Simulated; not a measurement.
# ScHg/ScPt superlattice along [001] (48 atoms): cheaper and dearer calculations compared, part 3 of 3

One fixed geometry of ScHg/ScPt superlattice along [001] (48 atoms) is solved on a ladder of settings. A setting counts as converged where the r.m.s. difference of forces stays under 1 % of the r.m.s. force.

Kohn-Sham DFT, PBE, PAW (set soft_2, large core), plane waves.

The cell: 24 Sc, 16 Hg and 8 Pt. The host structure and its lattice constant were typed by rule, without a check against the phase diagram. Spin–orbit coupling is left out.

So far. Step 9 (Dispersion D4): Forces differ from the reference by 5.2 meV/Å r.m.s., 3.0 % of their size; the pressure by -3.6 GPa. Step 10 (Γ point alone): Forces differ from the reference by 241 meV/Å r.m.s., 139 % of their size, far over a tolerance of 1 %; the energy by +137 meV/atom and the pressure by +0.63 GPa. The setting is coarser than the default on purpose.

## 11. The ladder side by side

Each row is set against the plane-wave reference (Kohn-Sham DFT, PBE, PAW (set soft_2, large core), plane waves; r.m.s. force component 0.174 eV/Å). Energies are set beside the reference only for runs with its functional, potentials and electron count. The program adds a Pulay correction for the finite basis to its stress, so pressure follows the cutoff otherwise than in a code without one. Times are for 4 threads of Intel Xeon Platinum 8259CL at 2.50GHz (Skylake/Cascade Lake), shared host. The reference's time includes the DOS and grids, which some other runs skip.

| run | Δ force, r.m.s. (meV/Å) | share of r.m.s. force (%) | Δ energy (meV/atom) | Δ pressure (GPa) | cycles | time | host memory (GiB) |
| --- | --- | --- | --- | --- | --- | --- | --- |
| reference | - | - | - | - | 12 | 2.5 min | 6.3 |
| cutoff 600 eV | 0.053 | 0.0304 | -1.28 | -0.0013 | 12 | 3.6 min | 6.2 |
| functional revPBE | 6.90 | 3.97 | - | 2.18 | 12 | 2.1 min | 6.3 |
| support functions medium | 0.625 | 0.360 | -1.64 | 0.0174 | 33 | 5.8 min | 2.3 |
| cutoff 350 eV | 0.189 | 0.109 | 2.46 | 0.0043 | 12 | 83 s | 5.5 |
| small-core PAW | 0.324 | 0.187 | - | 0.0166 | 7 | 90 s | 6.0 |
| accuracy high | 0.003 | 0.0018 | 0 | 0 | 14 | 1.8 min | 6.4 |
| dispersion D4 | 5.18 | 2.98 | - | -3.56 | 12 | 95 s | 6.4 |
| Γ point alone | 241 | 139 | 137 | 0.625 | 13 | 12 s | 1.4 |

## 12. The reference in detail

With the settings judged, the reference run is read for its physics.

Length of the force by element:

| element | coordination | atoms | mean length of the force (eV/Å) | spread | least | most |
| --- | --- | --- | --- | --- | --- | --- |
| Hg | all | 16 | 0.166 | 0.0605 | 0.0838 | 0.316 |
| Pt | all | 8 | 0.111 | 0.0381 | 0.0531 | 0.177 |
| Sc | all | 24 | 0.358 | 0.166 | 0.0671 | 0.680 |

By region:

| region | atoms | mean length of the force (eV/Å) |
| --- | --- | --- |
| ScHg | 32 | 0.227 |
| ScPt | 16 | 0.305 |

States in the cell by windows of 1 eV, zero at the Fermi level; the larger projections on atomic orbitals stand beside the total:

| from (eV) | to (eV) | total | ScHg | Hg d | ScPt | Sc d | Pt d | Sc s |
| --- | --- | --- | --- | --- | --- | --- | --- | --- |
| -14 | -9 | 0.0 | 0.0 | 0.0 | 0.0 | 0.0 | 0.0 | 0.0 |
| -9 | -8 | 22.7 | 22.1 | 18.7 | 0.6 | 0.6 | 0.0 | 1.6 |
| -8 | -7 | 139.4 | 136.5 | 129.3 | 2.6 | 2.9 | 0.3 | 2.8 |
| -7 | -6 | 12.3 | 10.3 | 5.0 | 1.9 | 0.5 | 0.2 | 2.5 |
| -6 | -5 | 13.9 | 7.9 | 1.2 | 5.9 | 1.7 | 2.1 | 2.2 |
| -5 | -4 | 31.5 | 10.9 | 1.4 | 20.2 | 5.3 | 15.3 | 1.7 |
| -4 | -3 | 54.4 | 7.4 | 0.6 | 46.3 | 6.4 | 41.7 | 2.6 |
| -3 | -2 | 15.6 | 5.1 | 0.3 | 9.8 | 3.4 | 7.2 | 2.5 |
| -2 | -1 | 26.1 | 12.4 | 0.4 | 9.6 | 11.8 | 3.8 | 4.4 |
| -1 | 0 | 28.0 | 14.8 | 0.6 | 7.6 | 17.1 | 1.4 | 2.5 |
| 0 | 1 | 52.2 | 29.6 | 0.6 | 18.1 | 42.1 | 3.0 | 1.0 |

The stored curve holds about 344 of the 600 electrons; the rest, give or take the few that broadening carries across the Fermi level, lie in deeper levels below its range.

The levels nearest the highest filled one (over half full), pooled over k-points and spins:

| level less the highest filled one (eV) | occupation |
| --- | --- |
| -0.0273 | 1.49 |
| -0.0175 | 1.39 |
| -0.0137 | 1.36 |
| -0.012 | 1.34 |
| -0.0107 | 1.33 |
| 0 | 1.22 |
| 0.0315 | 0.908 |
| 0.0378 | 0.848 |
| 0.046 | 0.773 |
| 0.0586 | 0.663 |
| 0.0725 | 0.553 |
| 0.078 | 0.513 |

Planar average of the electrostatic potential energy along the normal, with the Fermi level as zero, after a running mean with a triangular window 4 Å wide at its base:

| height (Å) | potential energy (eV) |
| --- | --- |
| 0.0 | -8.48 |
| 0.3 | -8.24 |
| 0.6 | -8.02 |
| 0.9 | -7.91 |
| 1.1 | -7.95 |
| 1.4 | -8.07 |
| 1.7 | -8.13 |
| 2.0 | -8.09 |
| 2.3 | -7.96 |
| 2.6 | -7.80 |
| 2.9 | -7.73 |
| 3.2 | -7.75 |
| 3.4 | -7.79 |
| 3.7 | -7.80 |
| 4.0 | -7.78 |
| 4.3 | -7.79 |
| 4.6 | -7.89 |
| 4.9 | -8.05 |
| 5.3 | -8.18 |
| 5.6 | -8.14 |
| 5.9 | -8.00 |
| 6.2 | -7.90 |
| 6.4 | -7.92 |
| 6.7 | -8.09 |
| 7.0 | -8.30 |
| 7.3 | -8.47 |
| 7.6 | -8.61 |
| 7.9 | -8.81 |
| 8.2 | -9.14 |
| 8.4 | -9.47 |
| 8.7 | -9.60 |
| 9.0 | -9.48 |
| 9.3 | -9.18 |
| 9.6 | -8.90 |
| 9.9 | -8.72 |
| 10.2 | -8.57 |

Electrostatic potential energy in the ca plane at fractional y = 0.000, with atoms of Sc and Hg and Pt within 0.2 Å of it. With pseudopotentials it is smooth inside the atoms' cores, unlike the true potential.

Ten even steps from '_' (-60 eV) to '@' (16 eV), each cell a mean:
```
__--##%%@@@@@@%%++..__--##@@@@@@@@%%**::..--##%%@@@@%%++..
++**%%@@@@@@@@@@##**++**%%@@@@@@@@@@%%****##%%@@@@@@@@##**
%%%%@@@@@@@@@@@@@@%%%%%%@@@@@@@@@@@@@@%%%%@@@@@@@@@@@@@@%%
@@@@@@%%##**##@@@@@@@@@@@@%%**++##%%@@@@@@@@@@%%**##%%@@@@
@@@@%%++--::--##@@@@@@@@%%==--::--**@@@@@@@@##--....++%%@@
@@@@##--::::::++@@@@@@@@##--::::::++@@@@@@@@++______::##@@
@@@@%%==::::--**@@@@@@@@%%==::::--**@@@@@@@@**..____--##@@
@@@@@@##====++%%@@@@@@@@@@##++==**%%@@@@@@@@%%++--==**@@@@
@@@@@@@@%%%%@@@@@@@@@@@@@@@@@@@@@@@@@@@@@@@@@@@@%%%%@@@@@@
##%%@@@@@@@@@@@@%%####%%%%@@@@@@@@@@%%####%%@@@@@@@@@@%%##
--++##@@@@@@@@%%**--::++##@@@@@@@@%%**==--++##@@@@@@%%**==
__::**%%@@@@@@%%++____::**%%@@@@@@%%++____::**%%@@@@##==__
__--##@@@@@@@@%%++::..--##%%@@@@@@%%++..__--##%%@@@@%%++..
++##%%@@@@@@@@@@%%****##%%@@@@@@@@@@##**++**%%@@@@@@@@##**
%%@@@@@@@@@@@@@@@@%%%%@@@@@@@@@@@@@@@@%%%%@@@@@@@@@@@@@@%%
@@@@@@%%##**%%@@@@@@@@@@@@%%##**##@@@@@@@@@@@@%%####%%@@@@
@@@@%%++----==##@@@@@@@@%%++--::--**@@@@@@@@##--....++%%@@
@@@@##--::::::++@@@@@@@@%%==::::::==%%@@@@@@++______::##@@
@@@@##==::::--++@@@@@@@@%%==::::--++@@@@@@@@**..____--##@@
@@@@@@**====++%%@@@@@@@@@@##====++%%@@@@@@@@%%++--==**@@@@
@@@@@@@@%%%%@@@@@@@@@@@@@@@@@@%%@@@@@@@@@@@@@@@@%%%%@@@@@@
##%%@@@@@@@@@@@@%%####%%@@@@@@@@@@@@%%####%%%%@@@@@@@@%%%%
--++##@@@@@@@@%%**==--++##@@@@@@@@%%**--::++##@@@@@@%%##==
__::**%%@@@@@@%%==____::**%%@@@@@@%%++____::**%%@@@@%%++__
```
Columns run along c (10.3 Å; values clipped at the 3rd and 97th percentile), rows up along a (9.5 Å). Atoms in or near the plane, at fractional coordinates: Sc at (0.00, 0.00), Hg at (0.17, 0.25), Sc at (0.34, 0.00), Hg at (0.52, 0.25), Sc at (0.69, 0.00), Pt at (0.85, 0.25), Sc at (0.00, 0.50), Hg at (0.17, 0.75), Sc at (0.35, 0.50), Hg at (0.52, 0.76), Sc at (0.69, 0.50), Pt at (0.85, 0.75).

Valence density in the ca plane at fractional y = 0.000, with atoms of Sc and Hg and Pt within 0.2 Å of it. It is the smooth field of the valence electrons, not physical close to the nuclei.

Ten even steps from '0' (0 e/Å³) to '9' (11 e/Å³), each cell a mean:
```
53000000155300000014530000014
11000000011000000001100000001
00000000000000000000000000000
00000000000000010000000011000
00012220000001232000000355200
00023321000002333100001698400
00013321000001332100001587300
00001110000000111000000132100
00000000000000000000000000000
00000000000000000000000000000
31000000134200000003320000013
64000000256410000025641000025
53000000145300000014530000025
10000000011000000001100000001
00000000000000000000000000000
00000000000000000000000010000
00012210000001222000000354200
00023321000002333100001698400
00023321000001332100001587300
00001210000000111000000132100
00000000000000000000000000000
00000000000000000000000000000
32000000133200000013420000002
64100000256410000025641000025
```
Columns run along c (10.3 Å), rows up along a (9.5 Å). Atoms in or near the plane, at fractional coordinates: Sc at (0.00, 0.00), Hg at (0.17, 0.25), Sc at (0.34, 0.00), Hg at (0.52, 0.25), Sc at (0.69, 0.00), Pt at (0.85, 0.25), Sc at (0.00, 0.50), Hg at (0.17, 0.75), Sc at (0.35, 0.50), Hg at (0.52, 0.76), Sc at (0.69, 0.50), Pt at (0.85, 0.75).

Within 0.4 eV of the Fermi level the largest share is Sc d (83 % of the projected weight).

## 13. Local order

These statistics describe the geometry on which the runs were made.

Density 10.3 g/cm³, 19.57 Å³ an atom.

Pair distribution functions g(r), in bins of 0.2 Å:

| r (Å) | total | Sc-Sc | Sc-Hg | Sc-Pt | Hg-Hg | Hg-Pt | Pt-Pt |
| --- | --- | --- | --- | --- | --- | --- | --- |
| 2.70 | 0.04 | 0.00 | 0.00 | 0.25 | 0.00 | 0.00 | 0.00 |
| 2.90 | 6.21 | 0.00 | 11.15 | 14.88 | 0.00 | 0.00 | 0.00 |
| 3.10 | 1.15 | 0.78 | 2.87 | 0.00 | 0.00 | 0.00 | 0.00 |
| 3.30 | 2.82 | 5.40 | 0.00 | 0.00 | 6.75 | 2.85 | 14.50 |
| 3.50 | 1.03 | 1.98 | 0.00 | 0.00 | 3.12 | 1.25 | 1.99 |
| 3.70 | 0.02 | 0.00 | 0.00 | 0.00 | 0.22 | 0.00 | 0.00 |
| 3.90 | 0.00 | 0.00 | 0.00 | 0.00 | 0.00 | 0.00 | 0.00 |
| 4.10 | 0.00 | 0.00 | 0.00 | 0.00 | 0.00 | 0.00 | 0.00 |
| 4.30 | 0.00 | 0.00 | 0.00 | 0.00 | 0.00 | 0.00 | 0.00 |
| 4.50 | 0.00 | 0.00 | 0.00 | 0.00 | 0.00 | 0.00 | 0.00 |
| 4.70 | 2.37 | 4.27 | 0.00 | 0.00 | 3.35 | 6.55 | 7.25 |
| 4.90 | 1.68 | 3.83 | 0.00 | 0.00 | 4.64 | 1.63 | 1.00 |
| 5.10 | 0.00 | 0.00 | 0.00 | 0.00 | 0.00 | 0.00 | 0.00 |
| 5.30 | 0.00 | 0.00 | 0.00 | 0.00 | 0.00 | 0.00 | 0.00 |
| 5.50 | 2.28 | 0.00 | 3.39 | 6.87 | 0.00 | 0.00 | 0.00 |
| 5.70 | 3.37 | 1.26 | 6.58 | 5.04 | 0.00 | 0.26 | 0.00 |
| 5.90 | 2.03 | 2.27 | 1.79 | 0.00 | 2.55 | 5.20 | 0.00 |
| 6.10 | 0.03 | 0.07 | 0.00 | 0.00 | 0.08 | 0.00 | 0.00 |
| 6.30 | 0.00 | 0.00 | 0.00 | 0.00 | 0.00 | 0.00 | 0.00 |
| 6.50 | 0.00 | 0.00 | 0.00 | 0.00 | 0.00 | 0.00 | 0.00 |
| 6.70 | 0.84 | 1.82 | 0.00 | 0.00 | 2.50 | 0.00 | 3.85 |
| 6.90 | 0.12 | 0.00 | 0.00 | 0.00 | 0.06 | 0.97 | 0.25 |
| 7.10 | 0.05 | 0.20 | 0.00 | 0.00 | 0.00 | 0.00 | 0.00 |
| 7.30 | 1.90 | 0.02 | 4.21 | 2.96 | 0.00 | 0.00 | 0.00 |
| 7.50 | 3.69 | 4.46 | 2.54 | 3.88 | 4.97 | 3.18 | 6.38 |
| 7.70 | 0.89 | 1.33 | 0.07 | 0.00 | 1.55 | 3.25 | 0.20 |
| 7.90 | 0.17 | 0.67 | 0.00 | 0.00 | 0.00 | 0.00 | 0.00 |

Bonds by pair of elements; cutoffs follow the first minimum of g(r), held within bounds set by covalent radii, and pairs that aren't listed don't count as bonded (cutoffs were set anew for this text, so counts can differ from the run's own analysis):

| pair A-B | cutoff (Å) | bonds | mean length (Å) | spread (Å) | shortest (Å) | B about A | A about B |
| --- | --- | --- | --- | --- | --- | --- | --- |
| Sc-Sc | 3.78 | 72 | 3.40 | 0.107 | 3.17 | 6 | 6 |
| Sc-Hg | 3.33 | 128 | 2.98 | 0.026 | 2.90 | 5.33 | 8 |
| Sc-Pt | 3.22 | 64 | 2.87 | 0.028 | 2.79 | 2.67 | 8 |
| Hg-Hg | 3.78 | 40 | 3.41 | 0.078 | 3.32 | 5 | 5 |
| Hg-Pt | 3.78 | 16 | 3.38 | 0.026 | 3.35 | 1 | 2 |
| Pt-Pt | 3.78 | 16 | 3.38 | 0.034 | 3.31 | 4 | 4 |

How many atoms have how many bonded neighbours:

| element | mean | 14 |
| --- | --- | --- |
| Hg | 14 | 16 |
| Pt | 14 | 8 |
| Sc | 14 | 24 |

Counting bonds as in the table, all Hg atoms have 14, all Pt atoms have 14 and all Sc atoms have 14 bonded neighbours.

Local excerpt of 15 atoms (numbers count through the whole input) about Sc11, which bears the longest force; x, y, z are measured from there.

| atom | x | y | z | distance (Å) | bonds | Fx | Fy | Fz (eV/Å) |
| --- | --- | --- | --- | --- | --- | --- | --- | --- |
| Sc11 | 0.00 | 0.00 | 0.00 | 0.00 | 14 | 0.038 | -0.172 | 0.656 |
| Pt18 | -0.02 | 2.35 | 1.64 | 2.87 | 14 | 0.024 | -0.005 | -0.055 |
| Pt36 | -2.37 | 0.00 | 1.62 | 2.88 | 14 | -0.034 | -0.013 | -0.039 |
| Pt12 | 2.37 | 0.00 | 1.64 | 2.88 | 14 | -0.061 | 0.047 | -0.090 |
| Pt6 | 0.03 | -2.39 | 1.61 | 2.88 | 14 | -0.100 | -0.009 | -0.086 |
| Hg16 | 0.00 | 2.35 | -1.72 | 2.91 | 14 | -0.023 | 0.146 | -0.280 |
| Hg34 | -2.36 | 0.00 | -1.75 | 2.94 | 14 | -0.162 | 0.000 | -0.108 |
| Hg10 | 2.41 | -0.01 | -1.75 | 2.98 | 14 | -0.140 | 0.024 | -0.166 |
| Hg4 | 0.04 | -2.38 | -1.79 | 2.98 | 14 | -0.195 | -0.024 | 0.118 |
| Sc7 | -0.02 | -0.03 | 3.24 | 3.24 | 14 | 0.032 | 0.093 | -0.480 |
| Sc17 | -2.36 | 2.36 | 0.03 | 3.34 | 14 | -0.199 | 0.150 | 0.410 |
| Sc41 | 2.37 | 2.38 | 0.02 | 3.36 | 14 | 0.174 | 0.098 | 0.429 |
| Sc29 | 2.39 | -2.37 | 0.01 | 3.37 | 14 | -0.022 | -0.203 | 0.493 |
| Sc5 | -2.40 | -2.37 | 0.02 | 3.38 | 14 | 0.137 | -0.084 | 0.487 |
| Sc9 | -0.01 | 0.01 | -3.54 | 3.54 | 14 | 0.065 | -0.070 | -0.075 |

The column of bonds counts only the pairs Sc-Sc within 3.78 Å, Sc-Hg within 3.33 Å, Sc-Pt within 3.22 Å, Hg-Hg within 3.78 Å, Hg-Pt within 3.78 Å, Pt-Pt within 3.78 Å; other neighbours, such as metal atoms beside each other in a compound, aren't counted, and periodic images can show an atom twice.

## 14. What came out

```yaml
free_energy_per_atom: -6825.3590 eV/atom
density: 10.34 g/cm³
pressure: 4.4 GPa
r_m_s_force_component: 0.1738 eV/Å
wall_time_of_the_9_dft_runs: 20 min
```

**Reading.** Tightening the reference moves its forces by 0.030 % with a cutoff of 600 eV and 0.0018 % with the preset high at the same cutoff, within the tolerance. No finished run tests a denser k-mesh on its own, so convergence there is open, and in a cell without a clear gap sampling can be the largest error. Of the other numerical variants, cutoff 350 eV (0.11 %) and support functions medium (0.36 %) stay within 1 % of the reference; Γ point alone (139 %) lies over 1 %. Among the changes of functional, dispersion, potentials or spin set against this reference, functional revPBE moves the forces most, by 6.9 meV/Å r.m.s. (4.0 %). At 48 atoms the run with support functions medium takes roughly 2.4 times the time of plane waves (whose run also made extra analyses, so the like-for-like ratio is larger), in 33 SCF cycles against 12. Differences between support functions and plane waves include what basis error the plane-wave run still has.

52 levels are partly filled, by over 2 % (on the run's k-points), as in a metal. Counting bonds as in the table, all Hg atoms have 14, all Pt atoms have 14 and all Sc atoms have 14 bonded neighbours.

**Limits.** The geometry was built by rule, was displaced at random and isn't relaxed at this level: its force components are 0.17 eV/Å r.m.s. The pressure of 4.4 GPa shows the cell to be compressed for this functional.

[Logs are printed without paths, hosts, clocks, repeated set-up lines and the standing remarks that a program may print on its own settings, such as how far it seeks lower states.]

[Hosts, paths, dates, database ids (printed as entryN), source tags and the programs' standing remarks are cut or masked in the printed files.]
